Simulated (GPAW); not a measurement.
# NiSn (P6_3/mmc): the Sn K absorption edge, part 3 of 3

What does one-electron theory with a core hole give for the Sn K edge of NiSn (P6_3/mmc)?

GPAW 26.7.0; X-ray absorption from dipole matrix elements to empty bands, plane-wave PAW revPBE.

So far. Step 3 (Spectrum without a core hole, Sn atom 1): Main maxima below 30 eV (height): 14.8 eV (1.08). A K edge sees empty p states on the absorber. Step 5 (Spectrum with XCH, Sn atom 1): Main maxima below 30 eV (height): 6.0 eV (1.08). 

### 7. Spectrum with XCH, Sn atom 1

A smaller cell brings the holes closer; here they are 4.0 Å apart.

Changed against the first core-hole run: supercell atoms from 12 to 4; the field's mesh follows (5×5×5 to 7×7×5).

Contents of xas.py:

```python
import numpy as np
from ase import Atoms
from ase.parallel import parprint, paropen
from gpaw import GPAW, PW, FermiDirac, Mixer, MixerDif, setup_paths
from gpaw.test import gen
setup_paths.insert(0, '.')
gen('Sn', name='fch1s', xcname='revPBE', corehole=(1, 0, 1), write_xml=True)
from gpaw.mpi import world
world.barrier()

atoms = Atoms('Sn2Ni2',
    cell=[[2.024, -3.50567083, 0],
     [-2.024, -3.50567083, 0],
     [0, 0, -5.123]],
    scaled_positions=[[0.33333333, 0.33333333, 0.25],
     [0.66666667, 0.66666667, 0.75],
     [0, 0, 0.5],
     [0, 0, 0]],
    magmoms=[0.0, 0.0, 2.0, 2.0],
    pbc=True)
atoms.calc = calc = GPAW(legacy_gpaw=True, mode=PW(430), xc='revPBE', setups={0: 'fch1s'},
    kpts={'size': (7, 7, 5), 'gamma': True}, occupations=FermiDirac(0.1),
    charge=-1, mixer=MixerDif(0.05, 8, 50), maxiter=150,
    convergence={'density': 0.0001}, txt='scf.txt')
energy = atoms.get_potential_energy() + calc.get_reference_energy()
ef = calc.get_fermi_level()
out = dict(energy=energy, fermi=ef, forces=atoms.get_forces().tolist(), magmoms=atoms.get_magnetic_moments().tolist())
parprint(f'all-electron energy {energy:.4f} eV, Fermi level {ef:.4f} eV')
ev = np.array([[calc.get_eigenvalues(k, s) for k in range(len(calc.get_ibz_k_points()))] for s in range(calc.get_number_of_spins())])
out['homo'], out['lumo'], out['counts'] = ev[ev < ef].max(), ev[ev > ef].min(), sorted(set((ev < ef).sum((0, 2)).tolist()))
out['filled'] = (ev[:, 0] < ef).sum(1).tolist()

from ase.units import Ha
from gpaw.xas import dipole_matrix_elements
nb = int(calc.get_number_of_electrons() / 2) + 56
top, nb = nb, nb + 8 + nb // 12
nscf = calc.fixed_density(kpts={'size': (7, 7, 5), 'gamma': True}, nbands=nb,
    convergence={'bands': top, 'eigenstates': 1e-5}, maxiter=60, txt='nscf.txt')
cell = atoms.cell.array
ops = [cell.T @ U.T @ np.linalg.inv(cell.T) for U in nscf.wfs.kd.symmetry.op_scc]
E = np.arange(-6, 34, 0.1)
fwhm = np.interp(E, [4, 25], [8.49, 8.49])
Y, X, zero, highest = 0, 0, 1e9, 1e9
for spin in range(nscf.get_number_of_spins()):
    wfs = nscf.wfs
    A = dipole_matrix_elements(wfs.setups[0])
    eps = np.zeros((wfs.kd.nibzkpts, nb))
    d = np.zeros((3, A.shape[1], wfs.kd.nibzkpts, nb), complex)
    for kpt in wfs.kpt_u:
        if kpt.s == spin and 0 in kpt.P_ani:
            eps[kpt.k] = kpt.eps_n * Ha
            d[:, :, kpt.k] = (kpt.weight * wfs.nspins / 2) ** 0.5 * np.inner(A, kpt.P_ani[0])
    world.sum(eps)
    world.sum(d)
    T = np.einsum('amkn,bmkn->abkn', d, d.conj()).real
    T = sum(np.einsum('ai,ijkn,bj->abkn', R, T, R) for R in ops) / len(ops)
    empty = eps > ef
    zero, highest = min(zero, eps[empty].min()), min(highest, eps[:, top - 1].min())
    lines = [(eps, T, empty)] if spin == 0 else lines + [(eps, T, empty)]
for eps, T, empty in lines:
    f = np.einsum('aakn->akn', T).reshape(3, -1)
    x = eps.ravel() - zero
    w = np.interp(x, E, fwhm) / 2.35482
    g = np.exp(-0.5 * ((E[:, None] - x) / w) ** 2) / (w * (2 * np.pi) ** 0.5)
    Y = Y + (f * empty.ravel()) @ g.T
    X = X + (f * ~empty.ravel()) @ g.T
out.update(E=E.round(2).tolist(), xas=Y.tolist(), xes=X.tolist(), zero=zero, valid=highest - zero, nk=len(eps), nb=nb)
for i in range(0, len(E), 10):
    parprint(f'{E[i]:7.2f}', *(f'{v:10.3e}' for v in Y[:, i]))
import json
with paropen('out.json', 'w') as f:
    json.dump(out, f)
```

The run is started by

```
> OMP_NUM_THREADS=1 mpirun -n 4 gpaw python xas.py
```

Numbers of over 12 decimals in the logs are rounded to 6 here.

The log of the run:

```text
Input parameters:
  charge: -1
  convergence: {density: 0.0001}
  kpts: {gamma: True,
         size: (7, 7, 5)}
  maxiter: 150
  mixer: {backend: pulay,
          beta: 0.05,
          method: difference,
          nmaxold: 8,
          weight: 50}
  mode: {ecut: 430.0,
         name: pw}
  occupations: {fixmagmom: False,
                name: fermi-dirac,
                width: 0.1}
  setups: {0: fch1s}
  xc: revPBE

[...]
5s:      -0.747548    -0.748280
5p:      -0.439441    -0.440748
4d:      -1.552414    -1.553150
*f:                   -0.029655
-------------------------------
all-electron energy -389560.7081 eV, Fermi level 8.2504 eV
  -6.00  1.886e-09  1.886e-09  2.422e-09
  -5.00  3.227e-09  3.227e-09  4.180e-09
  -4.00  5.180e-09  5.180e-09  6.756e-09
  -3.00  7.821e-09  7.821e-09  1.024e-08
[...]
32.00  2.746e-08  2.746e-08  2.555e-08
  33.00  2.743e-08  2.743e-08  2.688e-08
[key lines of the parts left out:]
Converged after 15 iterations.
Dipole moment: (0.000000, 0.160576, 0.099353) |e|*Ang
Free energy:    -83.369038
Fermi level: 8.25039
```

Elapsed: 92 s, on 4 MPI ranks of Arm Neoverse V2, shared host; peak memory 0.49 GiB.

These settings depart from the first run's and aren't meant as converged.

The scaled spectrum changes by 1 % r.m.s. The highest intensity below 24 eV goes from 6.0 eV (1.08) to 6.2 eV (1.08).

| E (eV) | first run | this run |
| --- | --- | --- |
| -2.0 | 0.36 | 0.37 |
| -0.5 | 0.55 | 0.57 |
| 1.0 | 0.76 | 0.77 |
| 2.5 | 0.93 | 0.93 |
| 4.0 | 1.04 | 1.04 |
| 5.5 | 1.08 | 1.08 |
| 7.0 | 1.07 | 1.08 |
| 8.5 | 1.06 | 1.06 |
| 10.0 | 1.05 | 1.05 |
| 11.5 | 1.05 | 1.05 |
| 13.0 | 1.05 | 1.04 |
| 14.5 | 1.04 | 1.03 |
| 16.0 | 1.02 | 1.00 |
| 17.5 | 0.98 | 0.97 |
| 19.0 | 0.95 | 0.95 |
| 20.5 | 0.92 | 0.92 |
| 22.0 | 0.89 | 0.90 |
| 23.5 | 0.86 | 0.88 |
| 25.0 | 0.84 | 0.85 |
| 26.5 | 0.82 | 0.82 |
| 28.0 | 0.81 | 0.80 |
| 29.5 | 0.81 | 0.80 |
| 31.0 | 0.82 | 0.80 |

### 8. With and without the hole

Both curves are counted from their own zero, so only the shift of weight within the empty states shows.

```
E (eV)  no hole   XCH
  -2.0     0.30  0.36
  -1.0     0.41  0.49
   0.0     0.53  0.62
   1.0     0.66  0.76
   2.0     0.78  0.88
   3.0     0.88  0.97
   4.0     0.96  1.04
   5.0     1.02  1.07
   6.0     1.05  1.08
   7.0     1.06  1.07
   8.0     1.06  1.06
   9.0     1.06  1.05
  10.0     1.06  1.05
  11.0     1.06  1.04
  12.0     1.07  1.05
  13.0     1.08  1.05
  14.0     1.08  1.04
  15.0     1.08  1.03
  16.0     1.08  1.02
  17.0     1.06  0.99
  18.0     1.05  0.97
  19.0     1.02  0.95
  20.0     1.00  0.93
  21.0     0.98  0.91
  22.0     0.96  0.89
  23.0     0.94  0.87
  24.0     0.92  0.85
  25.0     0.90  0.84
  26.0     0.88  0.82
  27.0     0.86  0.81
  28.0     0.85  0.81
  29.0     0.84  0.81
  30.0     0.83  0.81
  31.0     0.83  0.82
  32.0     0.84  0.83
```

With each curve scaled to its own mean, the area from −2 to 6 eV with the hole is 6.6 against 5.9, and the centre of weight from −1 to 20 eV moves by -0.4 eV (first and strongest maxima below 20 eV: 14.8 eV (1.08) without the hole, 6.0 eV (1.08) with it), a small effect on these measures.

### 9. Results

```json
{
 "absorber and edge": "Sn K, atom 1 of the ground-state input (counted from 1)",
 "surroundings": "6 Ni at 2.67 Å (6-fold, site symmetry -6m2)",
 "highest intensity below 24 eV": "6.0 eV above the zero, height 1.08"
}
```

What this shows: The Sn K edge of atom 1, with 6 Ni at 2.67 Å (6-fold, site symmetry -6m2), has its highest intensity of the first 24 eV at 6.0 eV above the zero, 1.1 times the mean level of the first 20 eV (Gaussian full width 8.49 eV). With each curve scaled to its own mean, the area from −2 to 6 eV with the hole is 6.6 against 5.9, and the centre of weight from −1 to 20 eV moves by -0.4 eV (first and strongest maxima below 20 eV: 14.8 eV (1.08) without the hole, 6.0 eV (1.08) with it), a small effect on these measures. A cell with holes 4.0 Å apart changes the curve by 1 % r.m.s. (1 % after the best shift). The hole lies in one spin channel, while the script sums the empty states of both and takes the lower zero; where the two channels are split, this blurs and shifts the curve. The script folds with a Gaussian, whereas the core hole's own line is a Lorentzian, so the onset is too steep and the first peak too high. The starting moments shrank to 0.00 μB or less, so this is hardly a magnetic state. The structure is a published determination, not relaxed.

[Banner, clock and machine lines of the logs are left out without a mark of their own.]

[Logs are printed without paths, hosts, clocks, repeated set-up lines and the standing remarks that a program may print on its own settings, such as how far it seeks lower states.]

[Hosts, paths, dates, database ids (printed as entryN), source tags and the programs' standing remarks are cut or masked in the printed files.]

[Lists of maxima count a maximum above −3 eV only where it reaches 4 % of the highest in the window and stands out from its surroundings by 2 % of it (1.5 % where it reaches 55 %); shoulders and weaker maxima are passed over, and of the rest the first, up to two pre-edge ones and the few strongest are named.]
